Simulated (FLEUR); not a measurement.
Entries from a set of simulations; values are calculated unless marked as measured.

```
! title: FeAgO2: parallel and opposed starts
! method: PBE with U = 4.5 eV on Fe d; all-electron FLAPW, Dirac cores, scalar-relativistic bands
! program: FLEUR MaX-R8.1
! settings of one run: kmax 4.4 1/bohr, gmax 13.2 1/bohr, muffin tin radii Fe: 2.4, Ag: 2.45, O: 1.35 bohr, lmax Fe: [10, 8], Ag: [10, 8], O: [6, 4], hist occupations, smearing width 0.05 eV, mixer Anderson, mixing 0.05, max iterations 120, stop 0.0001 me/bohr³, collinear spin, 8×8×2 k-mesh, double counting FLL, mesh matched on, starting moments 4 -4 0 0 0 0 0 0 μB
! cost: 3 runs, 5.9 min in all on 4 MPI ranks of Intel Xeon Platinum 8488C (Sapphire Rapids), shared host (the runs of this entry)
! notes: The database entry behind the starting cell has ideal inner coordinates that were not refined. This is the lowest of 3 finished starts, no proof of the ground state.
! lowest state found: antiferromagnetic (initial antiferro +-)
! largest site spin moment: 4.27 μB
! next finished state: ferromagnetic, 7.71 meV a seeded atom higher
! spinless run over the lowest (under a U no clean measure of the moments): 2619 meV a seeded atom
CELL_PARAMETERS angstrom
3.03900 0.00000 0.00000
-1.51950 2.63185 0.00000
0.00000 0.00000 12.39500
ATOMIC_POSITIONS crystal
Fe 0.00000 0.00000 0.00000
Fe 0.00000 0.00000 0.50000
Ag 0.33333 0.66667 0.25000
Ag 0.66667 0.33333 0.75000
O 0.33333 0.66667 0.08330
O 0.66667 0.33333 0.58330
O 0.33333 0.66667 0.41670
O 0.66667 0.33333 0.91670
```

[Logs and program files are shortened in this print: banners, set-up blocks, solver, clock and traceback lines can be left out without a mark of their own.]

[Logs are printed without paths, hosts, clocks, repeated set-up lines and the standing remarks that a program may print on its own settings, such as how far it seeks lower states.]

[Hosts, paths, dates, database ids (printed as entryN), source tags and the programs' standing remarks are cut or masked in the printed files.]

[Where a cell is said to come from a database of computed structures, the database is the Materials Project.]
